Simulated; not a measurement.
# NaNbO3 (Lueshite): band gap by G0W0 on LDA

Aim: the quasiparticle gap of NaNbO3 (Lueshite), starting from LDA.

Program: an electronic-structure code. Level of theory: LDA, then G0W0 on it, plane waves, PAW. Results are calculated unless marked as measured.

The database entry behind the starting cell is an old determination (1925), so it need not match the best structure at ambient conditions.

### Step 1. The starting structure

The structure is cubic, space group Pm-3m (No. 221). The conventional cell has a = 3.906 Å, b = 3.906 Å, c = 3.906 Å, α = 90.00°, β = 90.00°, γ = 90.00°. Nearest to Na lie 12 O at 2.76 Å. Nearest to Nb lie 6 O at 1.95 Å. Nearest to O lie 2 Nb at 1.95 Å and 4 Na at 2.76 Å. Farther neighbours and most contacts between anions are not listed.

The cell and positions come from the Crystallography Open Database and are kept as given unless a step says otherwise. The default PAW set here is soft_2. Its files were made with PBE.

### Step 2. Bands along the symmetry lines

Levels along a band path and on the mesh show where this functional puts the band edges.

This step: DFT, LDA, plane waves, PAW.

input.yaml reads:

```yaml
crystal:
  lattice:
    - [3.906, 0.0, 0.0]
    - [0.0, 3.906, 0.0]
    - [0.0, 0.0, 3.906]
  atoms:
    - { symbol: Na, position: [0.0, 0.0, 0.0] }
    - { symbol: Nb, position: [0.5, 0.5, 0.5] }
    - { symbol: O, position: [0.5, 0.5, 0.0] }
    - { symbol: O, position: [0.0, 0.5, 0.5] }
    - { symbol: O, position: [0.5, 0.0, 0.5] }
kpoints:
  mp_grid: { grid: [6, 6, 6] }
  band_path:
    path:
      - [[0.0, 0.0, 0.0], [0.0, 0.5, 0.0], [0.5, 0.5, 0.0], [0.0, 0.0, 0.0], [0.5, 0.5, 0.5], [0.0, 0.5, 0.0]]
      - [[0.5, 0.5, 0.5], [0.5, 0.5, 0.0]]
    npoints: 10
hamiltonian:
  xc: lda
scf:
  occupations: { method: fermi_dirac, width: 0.02 }
  n_extra_bands: 5
output:
  eigenvalues: true
  write_density: true
  write_potential: true
  elf: true
  volumetric_format: npy
```

The run is started by

```sh
dft run input.yaml --threads 2 --pin off --max-ram 92160MiB --backend cuda --events-out ev --progress --plain --runs-dir out --devices 1 --max-vram 13GiB  # rebuilt from the run's record
```

Numbers of over 12 decimals in the logs are rounded to 6 here.

The log of the run:

```text
scf.n_extra_bands = 5 over 20 filled bands (N_el = 40.0): the run solves 25 bands
GPUs: using 1 of 1 available (devices: 1).
Engine: dft, x86_64-unknown-linux-gnu
Pseudopotentials: kind: paw
Pseudopotential: Na, paw, valence charge 9, recommended cutoff 420 eV (normal), Na.paw
Pseudopotential: Nb, paw, valence charge 13, recommended cutoff 420 eV (normal), Nb.paw
Pseudopotential: O, paw, valence charge 6, recommended cutoff 420 eV (normal), O.paw
Functional definition: SPW92
  exchange = slater_x
  correlation = pw_c
device memory: the entry about to start is reckoned to put 0.9 GiB on a device that reports 75.7 GiB free (of which the cap on the GPU budget leaves the run 13.0 GiB)
GPU FFT provider: cuFFT
GPU libraries: cuBLAS 13.8.2, cuFFT 12.4.0, cuSOLVER 12.3.4
Crystal: 5 atoms, lattice volume = 59.593 Å³
Basis set: ecut = 420 eV, 1189 PW (Γ)
Bands: 25, of which v1, the nominal top of the filled ones, is band 20 counted from 1 (19 counted from 0)
Symmetry: 48 space group operations
Space group: Pm-3m (ITA 221), of the structure as read, at distance tolerance 3.9e-5 Å
k-points: 20 of 216
Non-local potential: Na, projectors of the file, l = 0: 3, l = 1: 2, l = 2: 1
Non-local potential: Nb, projectors of the file, l = 0: 3, l = 1: 2, l = 2: 2, l = 3: 1
Non-local potential: O, projectors of the file, l = 0: 2, l = 1: 2, l = 2: 1
PAW form: soft (Blöchl's): semilocal exchange-correlation on the pseudo side does not see the compensation charge
PAW frozen core: Na, regenerated for the run's functional, and the local potential with it (the file was generated under x = pbe(κ = 0.804, μ = 0.219515), c = pbe(β = 0.066725))
PAW frozen core: Nb, regenerated for the run's functional, and the local potential with it (the file was generated under x = pbe(κ = 0.804, μ = 0.219515), c = pbe(β = 0.066725))
PAW frozen core: O, regenerated for the run's functional, and the local potential with it (the file was generated under x = pbe(κ = 0.804, μ = 0.219515), c = pbe(β = 0.066725))
PAW one-centre angular grid: Na, 110 points (default); XC on 64 Gauss nodes
PAW one-centre angular grid: Nb, 590 points (default); XC on 64 Gauss nodes
PAW one-centre angular grid: O, 110 points (default); XC on 64 Gauss nodes
Initial density: superposition of atomic densities (neutral atoms: chi_scale 0, normalization atom), corrected by the library's trained network
Initial wavefunctions: pseudopotential atomic-orbital guess
GPU buffer pool allocated for 19683 grid points (all kernels)
GPU transforms: local potential and band sums: pruned to the plane-wave sphere, on 25×27×27
Functional: x = slater, c = lda
SCF iter   1: F=—  HF=-7580.181569 eV  |F-HF|=—  |Δ(HF+E_count)|=         —  Δρ=1.85e-2  dr2=1.85e-1  ethr=1.77e-3  ⟨swp⟩=6.0  Hψ=2293  notcnv=0
preconditioner: auto → Resta (q_TF=auto, 2.553 Å⁻¹)  ε∞=4.2  [insulator: Δε(μ)=1.407 eV  Ē_g=14.657 eV  σ=0.020 eV  W_gap=1.00  n_scr=18 (ndim 8)  ℏωp=26.3 eV  f_vac=0.037  D(μ)=0.00/eV (n_scr^D=0)  ε∞_Penn≈4.2]
SCF iter   2: F=—  HF=-7580.140878 eV  |F-HF|=—  |Δ(HF+E_count)|=   4.07e-2  Δρ=6.81e-3  dr2=1.98e-2  ethr=4.63e-4  ⟨swp⟩=2.1  Hψ=901  notcnv=0  defer=20
SCF iter   3: F=—  HF=-7580.136356 eV  |F-HF|=—  |Δ(HF+E_count)|=   4.52e-3  Δρ=2.43e-3  dr2=2.98e-3  ethr=4.95e-5  ⟨swp⟩=2.0  Hψ=768  notcnv=0  defer=20
SCF iter   4: F=—  HF=-7580.135316 eV  |F-HF|=—  |Δ(HF+E_count)|=   1.04e-3  Δρ=4.96e-4  dr2=1.64e-4  ethr=7.45e-6  ⟨swp⟩=2.0  Hψ=683  notcnv=0  defer=20
SCF iter   5: F=—  HF=-7580.135261 eV  |F-HF|=—  |Δ(HF+E_count)|=   5.53e-5  Δρ=1.26e-4  dr2=1.48e-5  ethr=4.10e-7  ⟨swp⟩=2.5  Hψ=772  notcnv=0  defer=20
SCF iter   6: F=—  HF=-7580.135339 eV  |F-HF|=—  |Δ(HF+E_count)|=   7.80e-5  Δρ=3.34e-5  dr2=7.21e-7  ethr=3.69e-8  ⟨swp⟩=2.0  Hψ=708  notcnv=0  defer=20
SCF iter   7: F=-7580.135339 eV  HF=-7580.135339 eV  |F-HF|=5.43e-10  |Δ(HF+E_count)|=   1.89e-7  Δρ=4.83e-6  dr2=1.32e-8  ethr=2.50e-10  ⟨swp⟩=7.0  Hψ=1581  notcnv=0
SCF 1 converged in 7 iterations: F = -7580.135339 eV  dr2 = 1.32e-8
  greatest PAW one-centre occupation: 0.999 electrons in one spin orbital (limit 2), on the Na atom at site 0 (counted from 0), in its partial waves of l = 0
device memory: the entry about to start is reckoned to put 1.3 GiB on a device that reports 76.4 GiB free (of which the cap on the GPU budget leaves the run 13.0 GiB)
NSCF: frozen V_eff on 62 k-points, pencils in batches of 32, up to order 112
SCF converged after 7 iterations
Free energy (F): -7580.135339 eV
Harris-Foulkes:  -7580.135339 eV  (|F-HF|=5.43e-10)
Internal energy: -7580.135339 eV  (E = F + TS)
E sigma→0 (E₀):  -7580.135339 eV
Fermi energy:    8.297413 eV
--- Per-component energies (eV) ---
  E_band       = -370.311292
  E_kinetic    = 1042.053706
  E_local      = -3097.895855  (includes V_loc(G=0)·N_el)
  E_nonlocal   = 384.404363
  E_hartree    = 1052.408178
  E_xc         = -431.519181
  E_vxc        = -543.786034  (∫ρ·V_xc dr)
  E_paw        = -3649.668014  (= ΣΔE_a)
  E_vpaw       = -259.907592  (= ΣTr[D̂ρ^β])
  E_aug_tail   = 0.007495  (compensation charges beyond the density's cutoff)
  E_ewald      = -2880.783380
  E_core_change = 0.857349  (= ΣΔE_core)
  E_smearing   = -0.000000  (= −TS)
  E_closure    = 0.000000  (closes the sum)
  Σ components = -7580.135339   (vs F -7580.135339, Δ=0.00e0)
--- Band table (eV; the first three rows and the last of 20) ---
  k-point 0: bands = [... 16 lower, 6.2729, 6.7022, 6.7022, 6.7022, 9.1269, 9.1269, 9.1269, 12.1741, ... 1 higher]
  k-point 1: bands = [... 16 lower, 5.8739, 6.1687, 6.6297, 6.6297, 9.1484, 9.9744, 9.9744, 12.6780, ... 1 higher]
  k-point 2: bands = [... 16 lower, 5.4433, 5.9675, 6.6124, 6.6124, 9.1921, 11.3611, 11.3611, 13.6294, ... 1 higher]
  k-point 19: bands = [... 16 lower, 2.8432, 7.4536, 7.4536, 7.4536, 13.3114, 13.3114, 13.3114, 14.6322, ... 1 higher]
```

It took 7.5 s on 1 × NVIDIA H100 80GB HBM3 (shared by 6 runs) with 2 threads of AMD EPYC 7R13 (Zen 3), shared host; peak memory 0.91 GiB.

Reading the cycles: dr2 is the Hartree energy of the density residual (eV), the measure of convergence; HF is the Harris–Foulkes estimate of the energy, which meets the free energy F at convergence.

This step gave:

* filled bands: 20
* gap: 1.673 eV
* valence top at: R
* conduction bottom at: Γ
* least direct gap: 2.425 eV

Over mesh and path the gap is 1.673 eV, from k = (0.500, 0.500, 0.500) to k = Γ. The least direct gap found is 2.425 eV, at k = Γ.

The electronic bands at the labelled points (eV, zero at the top of the highest nominally filled band):

| point | band 17 | band 18 | band 19 | band 20 | band 21 | band 22 | band 23 | band 24 |
| --- | --- | --- | --- | --- | --- | --- | --- | --- |
| Γ | -1.18 | -0.75 | -0.75 | -0.75 | 1.67 | 1.67 | 1.67 | 4.72 |
| halfway | -1.85 | -1.39 | -0.84 | -0.84 | 1.72 | 3.24 | 3.24 | 5.76 |
| X | -2.11 | -1.58 | -0.84 | -0.84 | 1.76 | 4.57 | 4.57 | 6.18 |
| halfway | -2.10 | -1.71 | -1.27 | -0.60 | 3.28 | 4.59 | 5.02 | 7.26 |
| M | -2.00 | -2.00 | -1.39 | -0.02 | 4.60 | 4.60 | 5.82 | 7.65 |
| halfway | -1.78 | -1.75 | -1.20 | -0.76 | 3.19 | 3.33 | 3.96 | 6.58 |
| Γ | -1.18 | -0.75 | -0.75 | -0.75 | 1.67 | 1.67 | 1.67 | 4.72 |
| halfway | -2.92 | -0.93 | -0.93 | -0.63 | 3.79 | 4.11 | 4.11 | 7.36 |
| R | -4.61 | 0.00 | 0.00 | 0.00 | 5.86 | 5.86 | 5.86 | 7.18 |
| halfway | -3.09 | -0.83 | -0.81 | -0.48 | 4.03 | 4.95 | 5.14 | 8.19 |
| X | -2.11 | -1.58 | -0.84 | -0.84 | 1.76 | 4.57 | 4.57 | 6.18 |
| jump to R | -4.61 | 0.00 | 0.00 | 0.00 | 5.86 | 5.86 | 5.86 | 7.18 |
| halfway | -3.41 | -0.63 | -0.63 | -0.01 | 5.07 | 5.07 | 5.84 | 7.96 |
| M | -2.00 | -2.00 | -1.39 | -0.02 | 4.60 | 4.60 | 5.82 | 7.65 |

Electrostatic potential energy in the ac plane at fractional y = 0.500, with atoms of Nb and O within 0.2 Å of it. With pseudopotentials it is smooth inside the atoms' cores, unlike the true potential.

Ten even steps from '0' (-72 eV) to '9' (13 eV), each cell a mean:
```
99999643479999
99999865689999
99999888899999
99998766689999
78987532368987
45786200036864
24685100026853
34785200036864
66887421257886
99998755678999
99999888889999
99999876799999
99999644589999
99999632479999
```
Columns run along a (3.9 Å; values clipped at the 3rd and 97th percentile), rows up along c (3.9 Å). Atoms in or near the plane, at fractional coordinates: Nb at (0.50, 0.50), O at (0.50, 0.00), O at (0.00, 0.50).

ELF in the ac plane at fractional y = 0.500, with atoms of Nb and O within 0.2 Å of it. It is the smooth field of the valence electrons, not physical close to the nuclei.

Ten even steps from '_' (0.01) to '@' (0.81), each cell a mean:
```
____..++%%@@%%**%%@@%%--____
______::##@@@@@@@@@@++::____
==--....::==++**++==::..::--
%%##==....::====--::..::++%%
@@@@##--::**%%%%%%++::==@@@@
##@@@@==++@@%%**%%%%--++@@%%
--##@@==++@@++::**%%==**@@**
**%%@@==++@@##++%%%%==++@@%%
@@@@%%----%%@@@@@@**::==@@@@
@@%%++::..--++++++::..::##%%
++==::..::--======--....::++
....__::++%%@@@@@@##==..__..
____..==%%@@%%##@@@@##--____
____..++@@@@**--##@@%%==____
```
Columns run along a (3.9 Å), rows up along c (3.9 Å). Atoms in or near the plane, at fractional coordinates: Nb at (0.50, 0.50), O at (0.50, 0.00), O at (0.00, 0.50).

### Step 3. G0W0 on the 4×4×4 mesh

G0W0 replaces the xc potential by a self-energy built once from the orbitals of the start. Levels are corrected in the window of bands that the input names, at points of the mesh.

This step: G0W0 on LDA, plane waves, PAW.

input.yaml, the sections that differ from step 2:

```yaml
kpoints:
  mp_grid: { grid: [4, 4, 4] }
scf:
  occupations: { method: fixed }
gw:
  n_empty_bands: 472
  ecut_chi: 230.0
  qp_bands: [v2, c2]
  qp_kpoints: band_edges
  screening: { model: contour_deformation }
# crystal, hamiltonian: as in step 2
# output: removed
```

The log of the run:

```text
GPUs: using 1 of 1 available (devices: 1).
[...]
GPU FFT provider: cuFFT
GPU libraries: cuBLAS 13.8.2, cuFFT 12.4.0, cuSOLVER 12.3.4
Crystal: 5 atoms, lattice volume = 59.593 Å³
Basis set: ecut = 420 eV, 1189 PW (Γ)
Bands: 25, of which v1, the nominal top of the filled ones, is band 20 counted from 1 (19 counted from 0)
Symmetry: 48 space group operations
[...]
k-points: 10 of 64
[...]
GPU buffer pool allocated for 19683 grid points (all kernels)
[...]
SCF iter   1: F=—  HF=-7580.148028 eV  |F-HF|=—  |Δ(HF+E_count)|=         —  Δρ=1.75e-2  dr2=1.62e-1  ethr=1.77e-3  ⟨swp⟩=4.4  Hψ=1048  notcnv=0  defer=21
[...]
SCF iter   7: F=-7580.105888 eV  HF=-7580.105888 eV  |F-HF|=1.04e-9  |Δ(HF+E_count)|=   1.91e-7  Δρ=4.74e-6  dr2=1.37e-8  ethr=2.50e-10  ⟨swp⟩=7.3  Hψ=775  notcnv=0
SCF 1 converged in 7 iterations: F = -7580.105888 eV  dr2 = 1.37e-8
[...]
NSCF: frozen V_eff on 10 k-points, pencils in batches of 32, up to order 100
the band table was solved once the SCF had ended and its energy, with any forces and stress, was formed, with the checks that follow a solve (1078 applications of the Hamiltonian). They found nothing against the state; the energy, forces and stress were not computed again (output.eigenvalues in the input reference)
[...]
NSCF: frozen V_eff on 10 k-points
G₀W₀ screening: q 1/10
[... further progress lines ...]
SCF converged after 7 iterations
Free energy (F): -7580.105888 eV
[...]
Internal energy: -7580.105888 eV  (E = F + TS)
E sigma→0 (E₀):  -7580.105888 eV
Fermi energy:    7.461454 eV
[...]
--- Band table (eV; the first three rows and the last of 10) ---
  k-point 0: bands = [... 16 lower, 6.2798, 6.7086, 6.7086, 6.7086, 9.1125, 9.1125, 9.1125, 12.1774, ... 1 higher]
  k-point 1: bands = [... 16 lower, 5.6114, 6.0734, 6.6229, 6.6229, 9.1556, 10.6801, 10.6801, 13.2166, ... 1 higher]
  k-point 2: bands = [... 16 lower, 5.3518, 5.8791, 6.6168, 6.6168, 9.1996, 12.0141, 12.0141, 13.6171, ... 1 higher]
  k-point 9: bands = [... 16 lower, 2.8458, 7.4615, 7.4615, 7.4615, 13.2990, 13.2990, 13.2990, 14.6341, ... 1 higher]
--- G₀W₀: contour deformation, 7 samples at zero and on the imaginary axis and 2 off it, 64 q-points, 472 empty bands' worth ---
  eigenvalues of the whole cell's RPA ε∞ on this k-mesh (on a slab, of 1 + 4πα/V) = 6.7766, 6.7766, 6.7766; static W/v taken at q = 0 is 0.147566
  bands read: the sum over 492 bands ends inside a degenerate multiplet in 2 slots, whose members it reads at an even weight; the widest, k=9: bands 492 to 494 (counted from 1) at 1/3 each
  gw.qp_kpoints: band_edges: 7 of 10 stored k-points solved, in 1 pass; an edge of the gap read off the rows below is read off those points alone
    valence top: of the k-points left out ik 4 came nearest to being solved in a further pass, in band 20 (counted from 1, as in the quasiparticle table): it holds the edge there only if its correction is more favourable than any solved in that band by at least 0.599 eV; those differ by 0.057 eV
    conduction bottom: of the k-points left out ik 3 came nearest to being solved in a further pass, in band 21 (counted from 1, as in the quasiparticle table): it holds the edge there only if its correction is more favourable than any solved in that band by at least 1.516 eV; those differ by 0.030 eV
    ik  band        ε_KS         Σx   Σc(E_QP)       V_xc       Z   E_QP_lin       E_QP  E_QP is
     0    19      6.7086   -26.8681     4.3254   -21.9981  0.7212     6.1575     6.1641  root
     0    20      6.7086   -26.8681     4.3254   -21.9981  0.7212     6.1575     6.1641  root
     0    21      9.1125   -12.6760    -5.1554   -18.7388  0.7716    10.0347    10.0198  root
     0    22      9.1125   -12.6760    -5.1554   -18.7388  0.7716    10.0347    10.0198  root
     1    19      6.6229   -26.6692     4.3416   -21.7824  0.7185     6.0709     6.0777  root
     1    20      6.6229   -26.6692     4.3416   -21.7824  0.7185     6.0709     6.0777  root
     1    21      9.1556   -12.7314    -5.1889   -18.8331  0.7708    10.0835    10.0683  root
     1    22     10.6801   -14.4540    -5.0547   -20.3924  0.7435    11.5805    11.5638  root
     2    19      6.6168   -26.6448     4.3614   -21.7375  0.7176     6.0640     6.0709  root
     2    20      6.6168   -26.6448     4.3614   -21.7375  0.7176     6.0640     6.0709  root
     2    21      9.1996   -12.7903    -5.2230   -18.9315  0.7700    10.1334    10.1178  root
     2    22     12.0141   -15.2457    -5.6428   -21.8057  0.7138    12.9567    12.9313  root
     5    19      6.0729   -27.5375     4.5065   -22.4011  0.7246     5.4336     5.4430  root
     5    20      7.4391   -26.0225     4.3329   -21.2007  0.7089     6.9448     6.9502  root
     5    21     12.0478   -15.2432    -5.7071   -21.8715  0.7125    12.9948    12.9690  root
     5    22     12.0478   -15.2432    -5.7071   -21.8715  0.7125    12.9948    12.9690  root
     7    19      6.6539   -24.9522     4.3594   -20.0740  0.7042     6.1281     6.1351  root
     7    20      6.9851   -25.4872     4.3769   -20.6029  0.7054     6.4716     6.4778  root
     7    21     11.4746   -13.8942    -5.6536   -20.4745  0.7348    12.4247    12.4013  root
     7    22     12.3951   -14.1409    -6.0844   -21.1604  0.7170    13.3589    13.3302  root
     8    19      6.8297   -25.2485     4.3743   -20.3600  0.7048     6.3089     6.3156  root
     8    20      7.4497   -26.0439     4.3315   -21.2239  0.7090     6.9560     6.9613  root
     8    21     12.5084   -14.4559    -6.1664   -21.5595  0.7109    13.4756    13.4457  root
     8    22     12.5084   -14.4559    -6.1664   -21.5595  0.7109    13.4756    13.4457  root
     9    19      7.4615   -26.0648     4.3309   -21.2448  0.7091     6.9670     6.9723  root
     9    20      7.4615   -26.0648     4.3309   -21.2448  0.7091     6.9670     6.9723  root
     9    21     13.2990   -14.5903    -6.7824   -22.3090  0.6887    14.2617    14.2353  root
     9    22     13.2990   -14.5903    -6.7824   -22.3090  0.6887    14.2617    14.2353  root
```

It took 12 s on 1 × NVIDIA H100 80GB HBM3 (shared by 6 runs) with 2 threads; peak memory 1.5 GiB.

This step gave:

```
bands summed                                    : 492
RPA ε∞ on this mesh (eigenvalues)               : 6.777, 6.777, 6.777
plane waves in the screening matrix             : 461
q-points in the mesh                            : 64
G0W0 gap over the corrected points              : 3.047 eV
k of the valence top                            : -0.5, -0.5, -0.5
k of the conduction bottom                      : 0, 0, 0
starting gap on the mesh                        : 1.651 eV
Z at the valence top                            : 0.7091
Z at the conduction bottom                      : 0.7716
least direct G0W0 gap over the corrected points : 3.856 eV
```

Over 7 of 10 irreducible mesh points the G0W0 gap is 3.047 eV, from k = (-0.500, -0.500, -0.500) to k = Γ. The LDA gap of this run on the mesh is 1.651 eV. The two states that bound the G0W0 gap lie that far apart at the start, so the correction of the gap is 3.047 − 1.651 = +1.396 eV. The start of this run differs from the step before in mesh (6×6×6 and 4×4×4).

Labels follow the order of the start: v1 is the top filled band, c1 the lowest empty one; levels that stay degenerate share a row, the window can cut a multiplet, doubted levels are not marked in this list, bands outside the window were not corrected, and the list may be a part of the corrected levels. The levels before and after the correction (eV, zero at the valence-band top of each column):

|  | conduction bottom | valence top |
| --- | --- | --- |
| Kohn-Sham | 1.65 | 0.00 |
| G0W0 | 3.05 | 0.00 |

|  | level | occupation | energy (eV) |
| --- | --- | --- | --- |
| Kohn-Sham | Γ v2-v1 | 2 | -0.753 |
| Kohn-Sham | Γ c1-c2 | 0 | 1.651 |
| Kohn-Sham | (-0.5 -0.5 -0.5) v2-v1 | 2 | 0.000 |
| Kohn-Sham | (-0.5 -0.5 -0.5) c1-c2 | 0 | 5.838 |
| G0W0 | Γ v2-v1 | 2 | -0.808 |
| G0W0 | Γ c1-c2 | 0 | 3.047 |
| G0W0 | (-0.5 -0.5 -0.5) v2-v1 | 2 | 0.000 |
| G0W0 | (-0.5 -0.5 -0.5) c1-c2 | 0 | 7.263 |

The parts of the quasiparticle energy for the two states that bound the G0W0 gap, in eV on the run's own scale (QP = start + Σx + Σc − Vxc, with Σc at the quasiparticle energy):

| edge | k | band | start | Σx | Σc | Vxc | Z | QP |
| --- | --- | --- | --- | --- | --- | --- | --- | --- |
| valence top | (-0.500, -0.500, -0.500) | 19 | 7.462 | −26.065 | 4.331 | −21.245 | 0.709 | 6.972 |
| conduction bottom | Γ | 21 | 9.113 | −12.676 | −5.155 | −18.739 | 0.772 | 10.020 |

(Part 1 of 2 ends here.)

[Paths, hosts, dates, memory and timing lines, banners, echoed tables and standing remarks are left out of the program output.]

[Logs are printed without paths, hosts, clocks, repeated set-up lines and the standing remarks that a program may print on its own settings, such as how far it seeks lower states.]

[Runs of the session that timed out or met a known fault of the program may be left out.]

[Cells called generated may have been cut or substituted from an entry of the Crystallography Open Database or the Materials Project.]

[Hosts, paths, dates, database ids (printed as entryN), source tags and the programs' standing remarks are cut or masked in the printed files.]

[Where an RPA ε∞ is given, it is that of the G0W0 mesh and is not shown converged in it. Names of k-points follow the symmetry that the program found, which can be lower than the space group named. Band edges on a path are those of the sampled points; other points can move an edge, and change direct to indirect where valleys lie close.]

[Hybrid gaps are those of their k-mesh and are not shown converged in it.]
